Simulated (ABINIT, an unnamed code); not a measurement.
# AgCl (Pm-3m): G0W0 with ABINIT, start to end, part 2 of 2

Aim: the G0W0 gap of AgCl (Pm-3m) on LDA, step by step.

ABINIT 10.8.3; LDA and many-body steps on it, plane waves. Known limits of the many-body steps: not at the basis limit; d shell near the gap, gap tends to lie low; no spin-orbit coupling; coarse k mesh.

So far. Step 2 (Ground state): The gap is indirect, with the least direct gap 1.51 eV higher. Step 3 (Bands along the symmetry lines): The gap is 0.273 eV, as in the run before at this level.

### Step 4. Empty states on the mesh, 4×4×4 mesh, 53 bands

Level of this step: DFT, LDA, plane waves, norm-conserving pseudopotentials (ABINIT).

The sums over transitions need many empty states on a uniform mesh; this step solves for them.

run.abi reads:

```
acell 3*1.0 Angstrom
rprim 
  3.433973000000 0.000000000000 0.000000000000
  0.000000000000 3.433973000000 0.000000000000
  0.000000000000 0.000000000000 3.433973000000
ntypat 2
znucl 47 17
natom 2
typat 1 2
xred 
  0.000000000000 0.000000000000 0.000000000000
  0.500000000000 0.500000000000 0.500000000000
pp_dirpath "pseudos"
pseudos "Ag.upf, Cl.upf"
ecut 39
ngkpt 4 4 4
nshiftk 1
shiftk 0 0 0
kptopt 1
chksymbreak 0
iscf -2
irdden 1
istwfk *1
nband 53
nbdbuf 4
tolwfr 1e-09
nstep 60
prtvol 0
indata_prefix "in"
outdata_prefix "out"
tmpdata_prefix "tmp"
```

On the command line:

```sh
> OMP_NUM_THREADS=1 mpirun -n 4 abinit run.abi > log
```

Numbers of over 12 decimals in the logs are rounded to 6 here.

The program printed:

```text
.Version 10.8.3 of ABINIT. v10.8.2 released Aug 2026.

 Symmetries : space group Pm -3 m (#221); Bravais cP (primitive cubic)
[... echo of the input left out ...]
== DATASET  1 ==================================================================
-   mpi_nproc: 4, omp_nthreads: 1 (-1 if OMP is not activated)

--- !DatasetInfo
iteration_state: {dtset: 1, }
dimensions: {natom: 2, nkpt: 10, mband: 53, nsppol: 1, nspinor: 1, nspden: 1, mpw: 3197, }
cutoff_energies: {ecut:  39.0, pawecutdg:  -1.0, }
electrons: {nelect:   2.60000000E+01, charge:   0.00000000E+00, occopt:   1.00000000E+00, tsmear:   1.00000000E-02, }

 Real(R)+Recip(G) space primitive vectors, cartesian coordinates (Bohr,Bohr^-1):
 R(1)=  6.4892685  0.0000000  0.0000000  G(1)=  0.1541006  0.0000000  0.0000000
 R(2)=  0.0000000  6.4892685  0.0000000  G(2)=  0.0000000  0.1541006  0.0000000
 R(3)=  0.0000000  0.0000000  6.4892685  G(3)=  0.0000000  0.0000000  0.1541006
 Unit cell volume ucvol=  2.7326703E+02 bohr^3
 Angles (23,13,12)=  9.00000000E+01  9.00000000E+01  9.00000000E+01 degrees

 getcut: wavevector=  0.0000  0.0000  0.0000  ngfft=  40  40  40
         ecut(hartree)=     39.000   => boxcut(ratio)=   2.19264

--- Pseudopotential description ------------------------------------------------
- Ag Generated using ONCVPSP code by D. R. Hamann
- 47.00000  19.00000  180309                  znucl, zion, pspdat
12 -1012 2 -1 1484                            pspcod,pspxc,lmax,lloc,mmax
     nproj     2     2     2
  pspatm : epsatm=   27.75151743
         --- l  ekb(1:nproj) -->
             0    9.563916   -0.377404
             1    3.385278   -0.142579
             2   -1.707172   -0.417657
 pspatm: atomic psp has been read  and splines computed

- Cl Generated using ONCVPSP code by D. R. Hamann
- 17.00000   7.00000  180309                  znucl, zion, pspdat
12 -1012 2 -1 1016                            pspcod,pspxc,lmax,lloc,mmax
     nproj     2     2     2
  pspatm : epsatm=    8.88507506
         --- l  ekb(1:nproj) -->
[...]
pspatm: atomic psp has been read  and splines computed

--------------------------------------------------------------------------------

================================================================================
 prteigrs : about to open file out_EIG
 Non-SCF case, kpt    1 (  0.00000  0.00000  0.00000), residuals and eigenvalues=
  3.45E-10  1.51E-10  8.92E-10  9.54E-10  8.25E-11  1.20E-10  2.33E-10  8.36E-11
  1.63E-10  4.30E-10  2.13E-10  2.64E-10  3.94E-10  8.62E-11  9.39E-11  8.52E-10
  1.77E-10  4.25E-10  6.97E-10  1.87E-10  1.34E-10  2.57E-10  1.50E-10  1.93E-10
[...]
9.20E-10  9.74E-10  1.35E-09  5.74E-05  2.14E-04
 -3.1236E+00 -1.7853E+00 -1.7853E+00 -1.7853E+00 -3.6749E-01  6.2544E-02
  6.2544E-02  9.7912E-02  9.7912E-02  9.7912E-02  1.1025E-01  1.1025E-01
  1.1025E-01  1.7593E-01  5.0299E-01  5.0299E-01  6.5603E-01  6.5603E-01
[...]
1.3529E+00  1.5590E+00  1.6794E+00  1.6794E+00  1.6794E+00  1.7723E+00
  1.7723E+00  1.7723E+00  1.9092E+00  1.9092E+00  1.9092E+00  1.9258E+00
  1.9362E+00  1.9362E+00  1.9362E+00  2.1553E+00  2.1567E+00
 prteigrs : prtvol=0 or 1, do not print more k-points.

--- !ResultsGS
iteration_state: {dtset: 1, }
comment   : Summary of ground state results
lattice_vectors:
- [  6.4892685,   0.0000000,   0.0000000, ]
- [  0.0000000,   6.4892685,   0.0000000, ]
- [  0.0000000,   0.0000000,   6.4892685, ]
lattice_lengths: [   6.48927,    6.48927,    6.48927, ]
lattice_angles: [ 90.000,  90.000,  90.000, ] # degrees, (23, 13, 12)
lattice_volume:   2.7326703E+02
convergence: {deltae:  0.000E+00, res2:  0.000E+00, residm:  9.980E-10, diffor:  0.000E+00, }
etotal    :  -1.71398108E+02
entropy   :   0.00000000E+00
fermie    :   1.65894675E-01
cartesian_stress_tensor: null
pressure_GPa: null
xred      :
- [  0.0000E+00,   0.0000E+00,   0.0000E+00, Ag]
- [  5.0000E-01,   5.0000E-01,   5.0000E-01, Cl]
cartesian_forces: null
force_length_stats: {min: null, max: null, mean: null, }

 Integrated electronic density in atomic spheres:
 ------------------------------------------------
 Atom  Sphere_radius  Integrated_density
[...]
================================================================================

 ----iterations are completed or convergence reached----

 Mean square residual over all n,k,spin=   41.546E-11; max=  99.803E-11
 reduced coordinates (array xred) for    2 atoms
       0.000000000000      0.000000000000      0.000000000000
       0.500000000000      0.500000000000      0.500000000000

 cartesian coordinates (angstrom) at end:
    1      0.000000     0.000000     0.000000
    2      1.716986     1.716986     1.716986
 length scales=  1.889726125908  1.889726125908  1.889726125908 bohr
              =  1.000000000000  1.000000000000  1.000000000000 angstroms
 prteigrs : about to open file out_EIG
 Eigenvalues (hartree) for nkpt=  10  k points:
 kpt#   1, nband= 53, wtk=  0.01563, kpt=  0.0000  0.0000  0.0000 (reduced coord)
[...]
1.35262    1.35262    1.35262    1.35289    1.35289    1.55901    1.67940    1.67940
   1.67940    1.77228    1.77228    1.77228    1.90924    1.90924    1.90924    1.92581
   1.93620    1.93620    1.93620    2.15533    2.15668
 prteigrs : prtvol=0 or 1, do not print more k-points.

== END DATASET(S) ==============================================================
================================================================================

 -outvars: echo values of variables after computation  --------
            nband          53
             nkpt          10
          spgroup         221
 [... the other variables as echoed above ...]

 Calculation completed.
```

Numbers from this step:

| Item | Value |
| --- | --- |
| gap | 0.2732 eV |
| k of the valence top | 0.5, 0, 0 |
| k of the conduction bottom | 0, 0, 0 |
| least direct gap | 1.787 eV |
| k points computed | 10 |
| lowest point of the top converged band, above the valence top | 45.57 eV |

On this mesh the gap is 0.273 eV.

### Step 5. Screening, 4×4×4 mesh, 49 bands, screening to 119.7 eV

The RPA dielectric matrix is built and inverted for each q.

This step: RPA screening on LDA, plane waves, norm-conserving pseudopotentials.

Edit run.abi of step 4 so:

```diff
@@ -20,10 +20,11 @@
 chksymbreak 0
-iscf -2
-irdden 1
 istwfk *1
-nband 53
-nbdbuf 4
-tolwfr 1e-09
-nstep 60
-prtvol 0
+occopt 1
+irdwfk 1
+optdriver 3
+nband 49
+ecuteps 4.4
+inclvkb 2
+awtr 1
+symchi 1
 indata_prefix "in"
```

The program printed:

```text
.Version 10.8.3 of ABINIT. v10.8.2 released Aug 2026.

 Symmetries : space group Pm -3 m (#221); Bravais cP (primitive cubic)
[... echo of the input left out ...]
== DATASET  1 ==================================================================
-   mpi_nproc: 4, omp_nthreads: 1 (-1 if OMP is not activated)

--- !DatasetInfo
iteration_state: {dtset: 1, }
dimensions: {natom: 2, nkpt: 10, mband: 49, nsppol: 1, nspinor: 1, nspden: 1, mpw: 3197, }
cutoff_energies: {ecut:  39.0, pawecutdg:  -1.0, }
electrons: {nelect:   2.60000000E+01, charge:   0.00000000E+00, occopt:   1.00000000E+00, tsmear:   1.00000000E-02, }

 SCREENING: Calculation of the susceptibility and dielectric matrices

 Based on a program developped by R.W. Godby, V. Olevano, G. Onida, and L. Reining.
 Incorporated in ABINIT by V. Olevano, G.-M. Rignanese, and M. Torrent.
.Using double precision arithmetic ; gwpc =  8

[... cell and pseudopotentials left out ...]
--------------------------------------------------------------------------------

 ==== K-mesh for the wavefunctions ====
 Number of points in the irreducible wedge :    10
[... list of points left out ...]
 Together with 48 symmetry operations and time-reversal symmetry
 yields    64 points in the full Brillouin Zone.

 ==== Q-mesh for the screening function ====
 Number of points in the irreducible wedge :    10
[... list of points left out ...]
 Together with 48 symmetry operations and time-reversal symmetry
 yields    64 points in the full Brillouin Zone.

 setmesh: FFT mesh size selected  =    25x   25x   25
          total number of points  =        15625

 vcoul_init : cutoff-mode = AUXILIARY_FUNCTION
 q-points for optical limit:   1
     1)      0.000010    0.000020    0.000030

- screening: taking advantage of time-reversal symmetry
- Maximum band index for partially occupied states nbvw = 13
- Remaining bands to be divided among processors   nbcw = 36
- Number of bands treated by each node ~9

 Number of electrons calculated from density =   26.0000; Expected =   26.0000
 average of density, n =  0.095145
 r_s =    1.3589
 omega_plasma =   29.7542 [eV]

 calculating chi0 at frequencies [eV] :
  1    0.000000E+00    0.000000E+00
  2    0.000000E+00    2.975423E+01

--------------------------------------------------------------------------------
  q-point number  1        q = ( 0.000000, 0.000000, 0.000000) [r.l.u.]
--------------------------------------------------------------------------------
[... chi0 elements left out ...]
 For q-point:  0.000010 0.000020 0.000030
  dielectric constant =   8.3538
  dielectric constant without local fields =   8.7775

  Average fulfillment of the sum rule on Im[epsilon] for q-point    1 :     39.53  [%]
[... wings left out ...]
  q-point number  2        q = ( 0.250000, 0.000000, 0.000000) [r.l.u.]
--------------------------------------------------------------------------------
[... chi0 elements left out ...]
  Average fulfillment of the sum rule on Im[epsilon] for q-point    2 :     57.33  [%]

 [... 8 further q-points ...]
```

This step gave:

```
ε∞ with local fields, on this mesh, along the program's q direction : 8.354
the same without local fields                                       : 8.777
plasma frequency                                                    : 29.75 eV
plane waves in the screening matrix                                 : 123
```

Local fields lower ε∞ by 5 %. On a Γ-centred mesh this coarse the value itself is usually too large, while a short band sum pulls it down.

### Step 6. Self-energy, 4×4×4 mesh, 49 bands, screening to 119.7 eV

The self-energy is evaluated for the states that the input lists, and the levels follow from it, in one-shot runs by the linearised quasiparticle equation.

This step: G0W0 on LDA, plane waves, norm-conserving pseudopotentials.

Edit run.abi of step 5 so:

```diff
@@ -23,8 +23,17 @@
 irdwfk 1
-optdriver 3
+optdriver 4
 nband 49
+gwcalctyp 0
+ecutsigx 39
+symsigma 1
+nkptgw 2
+kptgw 
+  0.5000000000 0.0000000000 0.0000000000
+  0.0000000000 0.0000000000 0.0000000000
+bdgw 
+  12 15
+  11 16
 ecuteps 4.4
-inclvkb 2
-awtr 1
-symchi 1
+irdscr 1
+ppmodel 1
 indata_prefix "in"
```

The program printed:

```text
.Version 10.8.3 of ABINIT. v10.8.2 released Aug 2026.

 Symmetries : space group Pm -3 m (#221); Bravais cP (primitive cubic)
[... echo of the input left out ...]
== DATASET  1 ==================================================================
-   mpi_nproc: 4, omp_nthreads: 1 (-1 if OMP is not activated)

--- !DatasetInfo
iteration_state: {dtset: 1, }
dimensions: {natom: 2, nkpt: 10, mband: 49, nsppol: 1, nspinor: 1, nspden: 1, mpw: 3197, }
cutoff_energies: {ecut:  39.0, pawecutdg:  -1.0, }
electrons: {nelect:   2.60000000E+01, charge:   0.00000000E+00, occopt:   1.00000000E+00, tsmear:   1.00000000E-02, }

 SIGMA: Calculation of the GW corrections

 Based on a program developped by R.W. Godby, V. Olevano, G. Onida, and L. Reining.
 Incorporated in ABINIT by V. Olevano, G.-M. Rignanese, and M. Torrent.
.Using double precision arithmetic ; gwpc =  8

[... cell and pseudopotentials left out ...]
--------------------------------------------------------------------------------

 ==== K-mesh for the wavefunctions ====
 Number of points in the irreducible wedge :    10
[... list of points left out ...]
 Together with 48 symmetry operations and time-reversal symmetry
 yields    64 points in the full Brillouin Zone.

 ==== Q-mesh for screening function ====
 Number of points in the irreducible wedge :    10
[... list of points left out ...]
 Together with 48 symmetry operations and time-reversal symmetry
 yields    64 points in the full Brillouin Zone.

 vcoul_init : cutoff-mode = AUXILIARY_FUNCTION
 q-points for optical limit:   1
     1)      0.000010    0.000020    0.000030
 setmesh: FFT mesh size selected  =    40x   40x   40
          total number of points  =        64000

 Number of electrons calculated from density =   26.0000; Expected =   26.0000
 average of density, n =  0.095145
 r_s =    1.3589
 omega_plasma =   29.7542 [eV]

 === KS Band Gaps ===
  >>>> For spin  1
   Minimum direct gap =   1.7872 [eV], located at k-point      :   0.0000  0.0000  0.0000
   Fundamental gap    =   0.2732 [eV], Top of valence bands at :   0.5000  0.0000  0.0000
                                       Bottom of conduction at :   0.0000  0.0000  0.0000
 SIGMA fundamental parameters:
 PLASMON POLE MODEL  1
 number of plane-waves for SigmaX                 3191
 number of plane-waves for SigmaC and W            123
 number of plane-waves for wavefunctions          3191
 number of bands                                    49
 number of independent spin polarizations            1
 number of spinorial components                      1
 number of k-points in IBZ                          10
 number of q-points in IBZ                          10
 number of symmetry operations                      48
 number of k-points in BZ                           64
 number of q-points in BZ                           64
 number of frequencies for dSigma/dE                 9
 frequency step for dSigma/dE [eV]                0.25
 number of omega for Sigma on real axis              0
 max omega for Sigma on real axis  [eV]           0.00
 zcut for avoiding poles [eV]                     0.10

 EPSILON^-1 parameters (SCR file):
 dimension of the eps^-1 matrix on file            123
 dimension of the eps^-1 matrix used               123
 number of plane-waves for wavefunctions          3191
 number of bands                                    49
 number of q-points in IBZ                          10
 number of frequencies                               2
 number of real frequencies                          1
 number of imag frequencies                          1

 matrix elements of self-energy operator (all in [eV])

 Perturbative Calculation

--- !SelfEnergy_ee
iteration_state: {dtset: 1, }
kpoint     : [   0.500,    0.000,    0.000, ]
spin       : 1
KS_gap     :    4.617
QP_gap     :    5.974
Delta_QP_KS:    1.357
data: !SigmaeeData |
     Band     E0 <VxcDFT>   SigX SigC(E0)      Z dSigC/dE  Sig(E)    E-E0       E
       12   4.514 -18.976 -23.695   4.017   0.786  -0.273 -19.527  -0.551   3.963
       13   4.514 -18.976 -23.695   4.017   0.786  -0.273 -19.527  -0.551   3.963
       14   9.131 -10.713  -5.763  -3.970   0.823  -0.215  -9.906   0.806   9.937
       15   9.796 -14.024  -8.174  -4.428   0.799  -0.252 -12.888   1.136  10.931

--- !SelfEnergy_ee
iteration_state: {dtset: 1, }
kpoint     : [   0.000,    0.000,    0.000, ]
spin       : 1
KS_gap     :    1.787
QP_gap     :    3.284
Delta_QP_KS:    1.497
data: !SigmaeeData |
     Band     E0 <VxcDFT>   SigX SigC(E0)      Z dSigC/dE  Sig(E)    E-E0       E
       11   3.000 -14.227 -18.416   3.404   0.781  -0.281 -14.841  -0.613   2.387
       12   3.000 -14.227 -18.416   3.404   0.781  -0.281 -14.841  -0.613   2.387
       13   3.000 -14.227 -18.416   3.404   0.781  -0.281 -14.841  -0.613   2.387
       14   4.787 -11.879  -7.280  -3.520   0.819  -0.221 -10.995   0.884   5.671
       15  13.687 -12.371  -7.117  -4.058   0.820  -0.219 -11.390   0.980  14.667
       16  13.687 -12.371  -7.117  -4.058   0.820  -0.219 -11.390   0.980  14.667

== END DATASET(S) ==============================================================
================================================================================

 -outvars: echo values of variables after computation  --------
           etotal      0.0000000000E+00
            nband          49
             nkpt          10
          spgroup         221
 [... the other variables as echoed above ...]

 Calculation completed.
```

Numbers from this step:

- G0W0 gap on the points computed: 1.708 eV
- starting gap on the mesh: 0.2732 eV
- k of the valence top: 0.5, 0, 0
- k of the conduction bottom: 0, 0, 0
- Z at the valence top: 0.786
- Z at the conduction bottom: 0.819
- least direct G0W0 gap on the computed points: 3.284 eV

The gap on the mesh goes from 0.27 eV to 1.71 eV, a correction of +1.43 eV.

Limits: finite bands, cutoff and mesh; d shell near the gap, gap tends to lie low; no spin-orbit coupling; coarse k mesh. v1 is the top filled band, c1 the lowest empty one. The levels before and after the correction (eV, zero at the valence-band top of each column):

```csv
,conduction bottom,valence top
Kohn-Sham,0.27,0.00
G0W0,1.71,0.00
```

```csv
,level,energy (eV)
Kohn-Sham,(0.5 0 0) v2-v1,0.000
Kohn-Sham,(0.5 0 0) c1,4.617
Kohn-Sham,(0.5 0 0) c2,5.281
Kohn-Sham,Γ v3-v1,-1.514
Kohn-Sham,Γ c1,0.273
Kohn-Sham,Γ c2-c3,9.173
G0W0,(0.5 0 0) v2-v1,0.000
G0W0,(0.5 0 0) c1,5.974
G0W0,(0.5 0 0) c2,6.968
G0W0,Γ v3-v1,-1.576
G0W0,Γ c1,1.708
G0W0,Γ c2-c3,10.704
```

### Step 8. What came out

- LDA gap: 0.27 eV, indirect
- G0W0 gap on the mesh: 1.71 eV
- GW settings: 4×4×4 mesh, 49 bands, screening to 119.7 eV, Godby-Needs plasmon pole
- known limits: not at the basis limit; d shell near the gap, gap tends to lie low; no spin-orbit coupling; coarse k mesh

**Reading.** G0W0 moves the gap on the mesh from 0.27 eV to 1.71 eV (+1.43 eV), with Z of 0.79 and 0.82 at the edges. Local fields lower the RPA ε∞ on this mesh from 8.78 to 8.35; a Γ-centred mesh this coarse tends to raise both, most where the direct gap is narrow, while a short band sum lowers them. Only 2 of the mesh's irreducible points were corrected, so a valley elsewhere could overtake. Bands and cutoff are finite, so the gap is not at the basis limit. The miss can reach some tenths of an eV and take either sign; the mesh is an error of its own. In the G0W0 run levels were corrected at 2 k points alone, so a gap called «on the mesh» is the least over those, and an edge elsewhere would be missed. The 4×4×4 mesh is coarse for this cell, which bears on the long-range parts of exchange and screening. A d shell, filled or nearly so, lies near the gap. One-shot GW converges very slowly in bands there, not always from below, and on a semilocal start the gap tends to come out low; starts rich in exact exchange can overshoot instead. The many-body steps are scalar-relativistic: spin-orbit coupling is not in them.

[Paths, hosts, dates, memory and timing lines, banners, echoed tables and standing remarks are left out of the program output.]

[Logs are printed without paths, hosts, clocks, repeated set-up lines and the standing remarks that a program may print on its own settings, such as how far it seeks lower states.]

[Runs of the session that timed out or met a known fault of the program may be left out.]

[Hosts, paths, dates, database ids (printed as entryN), source tags and the programs' standing remarks are cut or masked in the printed files.]

[G0W0 gaps are taken among the corrected bands and points alone; a level outside them can change the order at an edge.]

[Where the unnamed code stands beside ABINIT at settings called matched, ABINIT's density can come from a denser mesh and the files from another edition; pairs whose starting gaps differed by over 0.03 eV were left out, so agreement reads better than it is.]
